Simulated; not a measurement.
# TiAu: which magnetic order is lowest

Aim: find out whether TiAu carries moments, and which collinear order costs least.

Main program and level: unnamed code; PBE; plane-wave spin-polarised DFT, collinear, default PAW files, self-consistent single point.

The experiments to compare with:

“Novel Itinerant Antiferromagnet TiAu” (2014, arxiv:1409.0811) reports for TiAu, orthorhombic Pmma, by neutron diffraction (arc-melted polycrystal): moment (ordered moment per Ti, spin assumed perpendicular to b) 0.15 μB [estimated from a weak magnetic peak seen in a difference pattern, with an assumed spin …].

### 1. Starting point

Symmetry: Pmma, No. 51, orthorhombic system. Conventional cell: a = 4.615 Å, b = 2.955 Å, c = 4.948 Å, α = 90.00°, β = 90.00°, γ = 90.00°. Nearest to Ti lie 8 Au at 2.83 to 2.90 Å and 4 Ti at 2.91 to 2.96 Å. Nearest to Au lie 8 Ti at 2.83 to 2.90 Å and 4 Au at 2.89 to 2.96 Å. Farther neighbours are not listed.

### 2. Run 1 (ferro ++)

The density is converged from the given moments; the state reached depends on that start.

All moments start parallel, the simplest order.

input.yaml

```yaml
crystal:
  lattice:
    - [4.61507137, 0.0, 0.0]
    - [0.0, 2.9551944, 0.0]
    - [0.0, 0.0, 4.947513]
  atoms:
    - { symbol: Ti, position: [0.25, 0.0, 0.82019051], spin: 1.0 }
    - { symbol: Ti, position: [0.75, 0.0, 0.17980949], spin: 1.0 }
    - { symbol: Au, position: [0.25, 0.5, 0.32411048] }
    - { symbol: Au, position: [0.75, 0.5, 0.67588952] }
magnetization:
  spin_polarized: true
kpoints:
  mp_grid: { grid: [10, 16, 10] }
hamiltonian:
  xc: pbe
scf:
  occupations: { method: fermi_dirac, width: 0.1 }
checkpoint:
  write: ground.run
  compress: false
  write_wavefunctions: false
  write_every: 100000
```

The run is started by

```
$ dft run input.yaml --threads 2 --pin off --max-ram 5120MiB --backend cpu --events-out ev --progress --plain --runs-dir out
```

Numbers of over 12 decimals in the logs are rounded to 6 here.

The log of the run:

```text
Engine: dft, aarch64-unknown-linux-gnu
Pseudopotentials: kind: paw
Pseudopotential: Ti, paw, valence charge 12, recommended cutoff 420 eV (normal), Ti.paw
Pseudopotential: Au, paw, valence charge 19, recommended cutoff 420 eV (normal), Au.paw
Functional definition: PBE
  parameter kappa = 0.804
  parameter beta = 0.066725
  exchange = pbe_x(kappa = kappa, mu = beta*pi^2/3)
  correlation = pbe_c(beta = beta)
Crystal: 4 atoms, lattice volume = 67.476 Å³
Basis set: ecut = 420 eV, 1311 PW (Γ)
Bands: 39, of which v1, the nominal top of the filled ones, is band 31 counted from 1 (30 counted from 0)
Symmetry: 8 space group operations
Space group: Pmma (ITA 51), of the structure as read, at distance tolerance 4.1e-5 Å
Magnetic group: BNS 51.289 (UNI 387), of the structure as read, at distance tolerance 4.1e-5 Å
k-points: 324 of 1600
Non-local potential: Ti, projectors of the file, l = 0: 3, l = 1: 2, l = 2: 3, l = 3: 1
Non-local potential: Au, projectors of the file, l = 0: 3, l = 1: 2, l = 2: 2, l = 3: 1
PAW form: soft (Blöchl's): semilocal exchange-correlation on the pseudo side does not see the compensation charge
PAW one-centre angular grid: Ti, 590 points (default); XC on 64 Gauss nodes
PAW one-centre angular grid: Au, 590 points (default); XC on 64 Gauss nodes
Initial density: superposition of atomic densities (chi_scale 0.1, normalization cell, long waves kept (reshape's long-wave potential 0.01 eV rms))
Starting moments: Σ|m| = 2 μB on 2 of 4 sites
Initial wavefunctions: pseudopotential atomic-orbital guess
Functional: x = pbe(κ = 0.804, μ = 0.219515), c = pbe(β = 0.066725)
SCF iter   1: F=—  HF=-31309.745085 eV  |F-HF|=—  |Δ(HF+E_count)|=         —  Δρ=1.60e-1 (↑1.33e-1 ↓1.60e-1)  dr2=1.10e2  dr2_m=6.13e-1  M=0.273 μB ∫|m|=0.515 μB  β_m=0.30  ethr=3.10e-3  ⟨swp⟩=3.8  Hψ=75743  notcnv=0
Mixer restart at iter 1: flushing history
preconditioner: auto → Kerker (q_TF=auto, 2.690 Å⁻¹)  [metal: Δε(μ)=0.001 eV  Ē_g=4.851 eV  σ=0.100 eV  W_gap=0.00  n_scr=20 (ndim 8)  ℏωp=24.8 eV  f_vac=0.000  D(μ)=3.41/eV (n_scr^D=38)]
spin=Collinear: Kerker preconditioning applied to the charge; magnetization (m = ρ↑ − ρ↓) channel mixes plain (no charge-response kernel on spin).
SCF iter   2: F=—  HF=-31302.782550 eV  |F-HF|=—  |Δ(HF+E_count)|=    6.96e0  Δρ=6.59e-2 (↑5.42e-2 ↓6.59e-2)  dr2=2.18e1  dr2_m=1.89e-1  M=0.638 μB ∫|m|=0.718 μB  β_m=0.39  ethr=3.10e-3  ⟨swp⟩=3.1  Hψ=59885  notcnv=0  defer=1
SCF iter   3: F=—  HF=-31299.638745 eV  |F-HF|=—  |Δ(HF+E_count)|=    3.14e0  Δρ=1.97e-2 (↑1.97e-2 ↓1.73e-2)  dr2=1.57e0  dr2_m=2.16e-2  M=0.943 μB ∫|m|=0.958 μB  β_m=0.66  ethr=3.10e-3  ⟨swp⟩=2.9  Hψ=47547  notcnv=0
SCF iter   4: F=—  HF=-31299.592529 eV  |F-HF|=—  |Δ(HF+E_count)|=   4.62e-2  Δρ=1.19e-2 (↑6.95e-3 ↓1.19e-2)  dr2=2.60e-1  dr2_m=1.23e-2  M=1.229 μB ∫|m|=1.243 μB  β_m=0.66  ethr=2.53e-3  ⟨swp⟩=2.2  Hψ=55878  notcnv=0
SCF iter   5: F=—  HF=-31299.652376 eV  |F-HF|=—  |Δ(HF+E_count)|=   5.98e-2  Δρ=7.80e-3 (↑4.05e-3 ↓7.80e-3)  dr2=6.19e-2  dr2_m=1.51e-2  M=1.386 μB ∫|m|=1.403 μB  β_m=0.83  ethr=4.20e-4  ⟨swp⟩=2.1  Hψ=34080  notcnv=0
SCF iter   6: F=—  HF=-31299.659433 eV  |F-HF|=—  |Δ(HF+E_count)|=   7.06e-3  Δρ=4.84e-3 (↑4.84e-3 ↓2.79e-3)  dr2=5.61e-2  dr2_m=1.98e-3  M=1.704 μB ∫|m|=1.732 μB  β_m=0.91  ethr=9.98e-5  ⟨swp⟩=2.2  Hψ=46393  notcnv=0
SCF iter   7: F=—  HF=-31299.660228 eV  |F-HF|=—  |Δ(HF+E_count)|=   7.95e-4  Δρ=1.47e-3 (↑1.47e-3 ↓1.06e-3)  dr2=5.74e-3  dr2_m=1.91e-4  M=1.765 μB ∫|m|=1.796 μB  β_m=0.91  ethr=9.05e-5  ⟨swp⟩=1.9  Hψ=30814  notcnv=0
SCF iter   8: F=—  HF=-31299.660218 eV  |F-HF|=—  |Δ(HF+E_count)|=   9.77e-6  Δρ=2.73e-4 (↑2.44e-4 ↓2.73e-4)  dr2=1.55e-4  dr2_m=1.98e-5  M=1.787 μB ∫|m|=1.819 μB  β_m=0.95  ethr=9.25e-6  ⟨swp⟩=2.3  Hψ=37855  notcnv=0
SCF iter   9: F=—  HF=-31299.660262 eV  |F-HF|=—  |Δ(HF+E_count)|=   4.34e-5  Δρ=1.54e-4 (↑1.54e-4 ↓8.50e-5)  dr2=9.08e-6  dr2_m=7.46e-6  M=1.793 μB ∫|m|=1.825 μB  β_m=0.98  ethr=2.51e-7  ⟨swp⟩=2.0  Hψ=38287  notcnv=0
SCF iter  10: F=—  HF=-31299.660268 eV  |F-HF|=—  |Δ(HF+E_count)|=   5.71e-6  Δρ=2.28e-5 (↑1.86e-5 ↓2.28e-5)  dr2=1.14e-6  dr2_m=8.35e-8  M=1.798 μB ∫|m|=1.830 μB  β_m=0.99  ethr=1.47e-8  ⟨swp⟩=2.0  Hψ=41464  notcnv=0
SCF iter  11: F=—  HF=-31299.660268 eV  |F-HF|=—  |Δ(HF+E_count)|=   1.10e-8  Δρ=1.34e-5 (↑7.06e-6 ↓1.34e-5)  dr2=8.57e-8  dr2_m=5.64e-8  M=1.797 μB ∫|m|=1.828 μB  β_m=0.96  ethr=1.84e-9  ⟨swp⟩=2.0  Hψ=39457  notcnv=0
SCF iter  12: F=—  HF=-31299.660268 eV  |F-HF|=—  |Δ(HF+E_count)|=   3.38e-8  Δρ=1.19e-6 (↑9.13e-7 ↓1.19e-6)  dr2=3.13e-9  dr2_m=1.51e-10  M=1.797 μB ∫|m|=1.829 μB  β_m=0.98  ethr=1.38e-10  ⟨swp⟩=2.0  Hψ=41403  notcnv=0
SCF iter  13: F=-31299.660268 eV  HF=-31299.660268 eV  |F-HF|=3.89e-10  |Δ(HF+E_count)|=  4.04e-10  Δρ=7.16e-7 (↑5.50e-7 ↓7.16e-7)  dr2=7.12e-10  dr2_m=1.23e-10  M=1.797 μB ∫|m|=1.829 μB  ethr=5.05e-12  ⟨swp⟩=1.0  Hψ=66090  notcnv=0
SCF 1 converged in 13 iterations: F = -31299.660268 eV  dr2 = 7.12e-10
  greatest PAW one-centre occupation: 1.000 electrons in one spin orbital (limit 2), on the Au atom at site 3 (counted from 0), in its partial waves of l = 0
SCF converged after 13 iterations
Magnetization: 1.7970 μB (31.8985 up, 30.1015 down)
Absolute magnetization: 1.8295 μB (∫|ρ↑−ρ↓|, with the PAW one-centre terms)
Spin contamination: 0.0366 ħ² per cell (⟨S²⟩ above its minimum at these occupations)
Per-site moments (μB) at R_I (Å): [(0.712623, 1.168017), (0.712623, 1.168017), (0.030408, 1.168017), (0.030408, 1.168017)]
Free energy (F): -31299.660268 eV
Harris-Foulkes:  -31299.660268 eV  (|F-HF|=3.89e-10)
Internal energy: -31299.541287 eV  (E = F + TS)
E sigma→0 (E₀):  -31299.600777 eV
Entropy (-TS):   -0.118980 eV (-29.745 meV/atom)
Fermi energy:    17.689767 eV
--- Per-component energies (eV) ---
  E_band       = -773.315308
  E_kinetic    = 1752.322498
  E_local      = -5304.987736  (includes V_loc(G=0)·N_el)
  E_nonlocal   = 158.143792
  E_hartree    = 2239.448660
  E_xc         = -653.845446
  E_vxc        = -798.280337  (∫ρ·V_xc dr)
  E_paw        = -21504.730439  (= ΣΔE_a)
  E_vpaw       = -1059.412838  (= ΣTr[D̂ρ^β])
  E_aug_tail   = 0.003122  (compensation charges beyond the density's cutoff)
  E_ewald      = -7985.895738
  E_smearing   = -0.118980  (= −TS)
  E_closure    = 0.000000  (closes the sum)
  Σ components = -31299.660268   (vs F -31299.660268, Δ=0.00e0)
```

Wall time 64 s (2 threads of Arm Neoverse V2, shared host); peak memory 1.2 GiB; 2.1 min of CPU time.

In the SCF lines HF is the Harris–Foulkes energy and dr2 the Hartree energy of the density residual, in eV; the loop may stop once dr2 is under the threshold and the program's other checks hold. Hψ counts applications of the Hamiltonian.

Site moment by atom:

```csv
atom,site moment (μB)
Ti1,0.713
Ti2,0.713
Au3,0.030
Au4,0.030
```

The run ends ferromagnetic, with moments up to 0.713 μB.

### 3. Run 2 (antiferro q=(0,1/2,0) +−−+)

Wavevectors q are in fractions of the reciprocal vectors of the first cell as typed.

Opposed moments come next; the k mesh has the same density, so that energies compare.

The cell is doubled to 8 atoms to hold this order.

input.yaml, the sections that differ from step 2:

```yaml
crystal:
  lattice:
    - [4.61507137, 0.0, 0.0]
    - [0.0, 5.9103888, 0.0]
    - [0.0, 0.0, 4.947513]
  atoms:
    - { symbol: Ti, position: [0.25, 0.0, 0.82019051], spin: 1.0 }
    - { symbol: Ti, position: [0.25, 0.5, 0.82019051], spin: -1.0 }
    - { symbol: Ti, position: [0.75, 0.0, 0.17980949], spin: -1.0 }
    - { symbol: Ti, position: [0.75, 0.5, 0.17980949], spin: 1.0 }
    - { symbol: Au, position: [0.25, 0.25, 0.32411048] }
    - { symbol: Au, position: [0.25, 0.75, 0.32411048] }
    - { symbol: Au, position: [0.75, 0.25, 0.67588952] }
    - { symbol: Au, position: [0.75, 0.75, 0.67588952] }
kpoints:
  mp_grid: { grid: [10, 8, 10] }
# magnetization, hamiltonian, scf, checkpoint: as in step 2
```

The log of the run:

```text
Engine: dft, aarch64-unknown-linux-gnu
Pseudopotentials: kind: paw
Pseudopotential: Ti, paw, valence charge 12, recommended cutoff 420 eV (normal), Ti.paw
Pseudopotential: Au, paw, valence charge 19, recommended cutoff 420 eV (normal), Au.paw
Functional definition: PBE
  parameter kappa = 0.804
  parameter beta = 0.066725
  exchange = pbe_x(kappa = kappa, mu = beta*pi^2/3)
  correlation = pbe_c(beta = beta)
Crystal: 8 atoms, lattice volume = 134.953 Å³
Basis set: ecut = 420 eV, 2649 PW (Γ)
Bands: 77, of which v1, the nominal top of the filled ones, is band 62 counted from 1 (61 counted from 0)
Symmetry: 8 space group operations
Space group: Pmmn (ITA 59), of the structure as read, at distance tolerance 5.1e-5 Å
Magnetic group: BNS 59.412 (UNI 510), of the structure as read, at distance tolerance 5.1e-5 Å
k-points: 180 of 800
Non-local potential: Ti, projectors of the file, l = 0: 3, l = 1: 2, l = 2: 3, l = 3: 1
Non-local potential: Au, projectors of the file, l = 0: 3, l = 1: 2, l = 2: 2, l = 3: 1
PAW form: soft (Blöchl's): semilocal exchange-correlation on the pseudo side does not see the compensation charge
PAW one-centre angular grid: Ti, 590 points (default); XC on 64 Gauss nodes
PAW one-centre angular grid: Au, 590 points (default); XC on 64 Gauss nodes
Initial density: superposition of atomic densities (chi_scale 0.1, normalization cell, long waves kept (reshape's long-wave potential 0.01 eV rms))
Starting moments: Σ|m| = 4 μB on 4 of 8 sites
Starting magnetic order: antiferromagnet; a translation exchanges its spin sublattices: spin-degenerate at every k-point
Initial wavefunctions: pseudopotential atomic-orbital guess
Functional: x = pbe(κ = 0.804, μ = 0.219515), c = pbe(β = 0.066725)
SCF iter   1: F=—  HF=-62618.479746 eV  |F-HF|=—  |Δ(HF+E_count)|=         —  Δρ=1.48e-1 (↑1.48e-1 ↓1.48e-1)  dr2=2.23e2  dr2_m=1.30e0  M=0.000 μB ∫|m|=0.735 μB  β_m=0.30  ethr=3.10e-3  ⟨swp⟩=3.5  Hψ=39498  notcnv=0
Mixer restart at iter 1: flushing history
preconditioner: auto → Kerker (q_TF=auto, 2.690 Å⁻¹)  [metal: Δε(μ)=0.004 eV  Ē_g=4.778 eV  σ=0.100 eV  W_gap=0.01  n_scr=38 (ndim 8)  ℏωp=24.8 eV  f_vac=0.000  D(μ)=6.69/eV (n_scr^D=60)]
spin=Collinear: Kerker preconditioning applied to the charge; magnetization (m = ρ↑ − ρ↓) channel mixes plain (no charge-response kernel on spin).
SCF iter   2: F=—  HF=-62605.574753 eV  |F-HF|=—  |Δ(HF+E_count)|=    1.29e1  Δρ=6.17e-2 (↑6.17e-2 ↓6.17e-2)  dr2=4.38e1  dr2_m=5.65e-1  M=0.000 μB ∫|m|=0.866 μB  β_m=0.39  ethr=3.10e-3  ⟨swp⟩=3.3  Hψ=32208  notcnv=0
SCF iter   3: F=—  HF=-62599.193253 eV  |F-HF|=—  |Δ(HF+E_count)|=    6.38e0  Δρ=2.09e-2 (↑2.09e-2 ↓2.09e-2)  dr2=3.11e0  dr2_m=1.48e-1  M=0.000 μB ∫|m|=0.722 μB  β_m=0.66  ethr=3.10e-3  ⟨swp⟩=3.2  Hψ=25942  notcnv=0
SCF iter   4: F=—  HF=-62599.097855 eV  |F-HF|=—  |Δ(HF+E_count)|=   9.54e-2  Δρ=9.05e-3 (↑9.05e-3 ↓9.05e-3)  dr2=5.10e-1  dr2_m=1.06e-2  M=0.000 μB ∫|m|=0.234 μB  β_m=0.66  ethr=2.51e-3  ⟨swp⟩=2.3  Hψ=30216  notcnv=0
SCF iter   5: F=—  HF=-62599.196529 eV  |F-HF|=—  |Δ(HF+E_count)|=   9.87e-2  Δρ=3.74e-3 (↑3.74e-3 ↓3.74e-3)  dr2=1.08e-1  dr2_m=2.01e-3  M=0.000 μB ∫|m|=0.123 μB  β_m=0.83  ethr=4.11e-4  ⟨swp⟩=2.6  Hψ=20919  notcnv=0  defer=1
SCF iter   6: F=—  HF=-62599.181639 eV  |F-HF|=—  |Δ(HF+E_count)|=   1.49e-2  Δρ=1.77e-3 (↑1.77e-3 ↓1.77e-3)  dr2=2.75e-2  dr2_m=2.75e-4  M=0.000 μB ∫|m|=0.038 μB  β_m=0.92  ethr=8.71e-5  ⟨swp⟩=2.0  Hψ=23753  notcnv=0
SCF iter   7: F=—  HF=-62599.183791 eV  |F-HF|=—  |Δ(HF+E_count)|=   2.15e-3  Δρ=6.73e-4 (↑6.73e-4 ↓6.73e-4)  dr2=4.46e-3  dr2_m=3.63e-5  M=0.000 μB ∫|m|=0.013 μB  β_m=0.96  ethr=2.22e-5  ⟨swp⟩=1.9  Hψ=15515  notcnv=0
SCF iter   8: F=—  HF=-62599.183561 eV  |F-HF|=—  |Δ(HF+E_count)|=   2.30e-4  Δρ=1.06e-4 (↑1.06e-4 ↓1.06e-4)  dr2=1.07e-4  dr2_m=7.78e-7  M=0.000 μB ∫|m|=0.002 μB  β_m=0.98  ethr=3.60e-6  ⟨swp⟩=2.1  Hψ=18963  notcnv=0  defer=1
SCF iter   9: F=—  HF=-62599.183552 eV  |F-HF|=—  |Δ(HF+E_count)|=   8.87e-6  Δρ=2.36e-5 (↑2.36e-5 ↓2.36e-5)  dr2=4.30e-6  dr2_m=3.01e-8  M=0.000 μB ∫|m|=0.000 μB  β_m=0.99  ethr=8.63e-8  ⟨swp⟩=2.0  Hψ=19038  notcnv=0
SCF iter  10: F=—  HF=-62599.183552 eV  |F-HF|=—  |Δ(HF+E_count)|=   2.45e-7  Δρ=3.55e-6 (↑3.55e-6 ↓3.55e-6)  dr2=6.64e-8  dr2_m=2.15e-10  M=0.000 μB ∫|m|=0.000 μB  β_m=0.99  ethr=3.47e-9  ⟨swp⟩=2.0  Hψ=19791  notcnv=0
SCF iter  11: F=-62599.183552 eV  HF=-62599.183552 eV  |F-HF|=6.18e-9  |Δ(HF+E_count)|=   3.00e-9  Δρ=1.27e-6 (↑1.27e-6 ↓1.27e-6)  dr2=7.33e-9  dr2_m=2.36e-11  M=0.000 μB ∫|m|=0.000 μB  ethr=5.36e-11  ⟨swp⟩=1.0  Hψ=39500  notcnv=0
SCF 1 converged in 11 iterations: F = -62599.183552 eV  dr2 = 7.33e-9
[...]
```

Wall time 3.5 min (2 threads); peak memory 3.3 GiB.

The run was cut off at the time limit after its SCF loop had closed; no result of it is taken.

### 4. Start 3: antiferro q=(0,1/2,0) +−+−

The density is converged from the given moments; the state reached depends on that start.

The cell is doubled to 8 atoms to hold this order.

input.yaml: that of step 3 with these lines changed.

```diff
@@ -8,4 +8,4 @@
     - { symbol: Ti, position: [0.25, 0.5, 0.82019051], spin: -1.0 }
-    - { symbol: Ti, position: [0.75, 0.0, 0.17980949], spin: -1.0 }
-    - { symbol: Ti, position: [0.75, 0.5, 0.17980949], spin: 1.0 }
+    - { symbol: Ti, position: [0.75, 0.0, 0.17980949], spin: 1.0 }
+    - { symbol: Ti, position: [0.75, 0.5, 0.17980949], spin: -1.0 }
     - { symbol: Au, position: [0.25, 0.25, 0.32411048] }
```

The log of the run:

```text
[...]
Crystal: 8 atoms, lattice volume = 134.953 Å³
Basis set: ecut = 420 eV, 2649 PW (Γ)
Bands: 77, of which v1, the nominal top of the filled ones, is band 62 counted from 1 (61 counted from 0)
Symmetry: 8 space group operations
[...]
k-points: 180 of 800
[...]
Starting moments: Σ|m| = 4 μB on 4 of 8 sites
[...]
Free energy (F): -62599.297931 eV
[...]
Internal energy: -62599.028038 eV  (E = F + TS)
E sigma→0 (E₀):  -62599.162984 eV
Entropy (-TS):   -0.269892 eV (-33.737 meV/atom)
Fermi energy:    17.666078 eV
[...]
[key lines of the parts left out:]
SCF converged after 12 iterations
Magnetization: 0.0000 μB (62.0000 up, 62.0000 down)
```

It took 2 min on 2 threads; peak memory 2.1 GiB.

Site moment by atom:

```csv
atom,site moment (μB)
Ti1,0.574
Ti2,-0.574
Ti3,0.574
Ti4,-0.574
Au5,0.000
Au6,0.000
Au7,0.000
Au8,0.000
```

The run ends antiferromagnetic, with moments up to 0.574 μB, 2.83 meV an atom above the first run in free energy.

(Continued in part 2 of 2.)

[Logs and program files are shortened in this print: banners, set-up blocks, solver, clock and traceback lines can be left out without a mark of their own.]

[Logs are printed without paths, hosts, clocks, repeated set-up lines and the standing remarks that a program may print on its own settings, such as how far it seeks lower states.]

[Hosts, paths, dates, database ids (printed as entryN), source tags and the programs' standing remarks are cut or masked in the printed files.]

[Where a cell is said to come from a database of computed structures, the database is the Materials Project.]
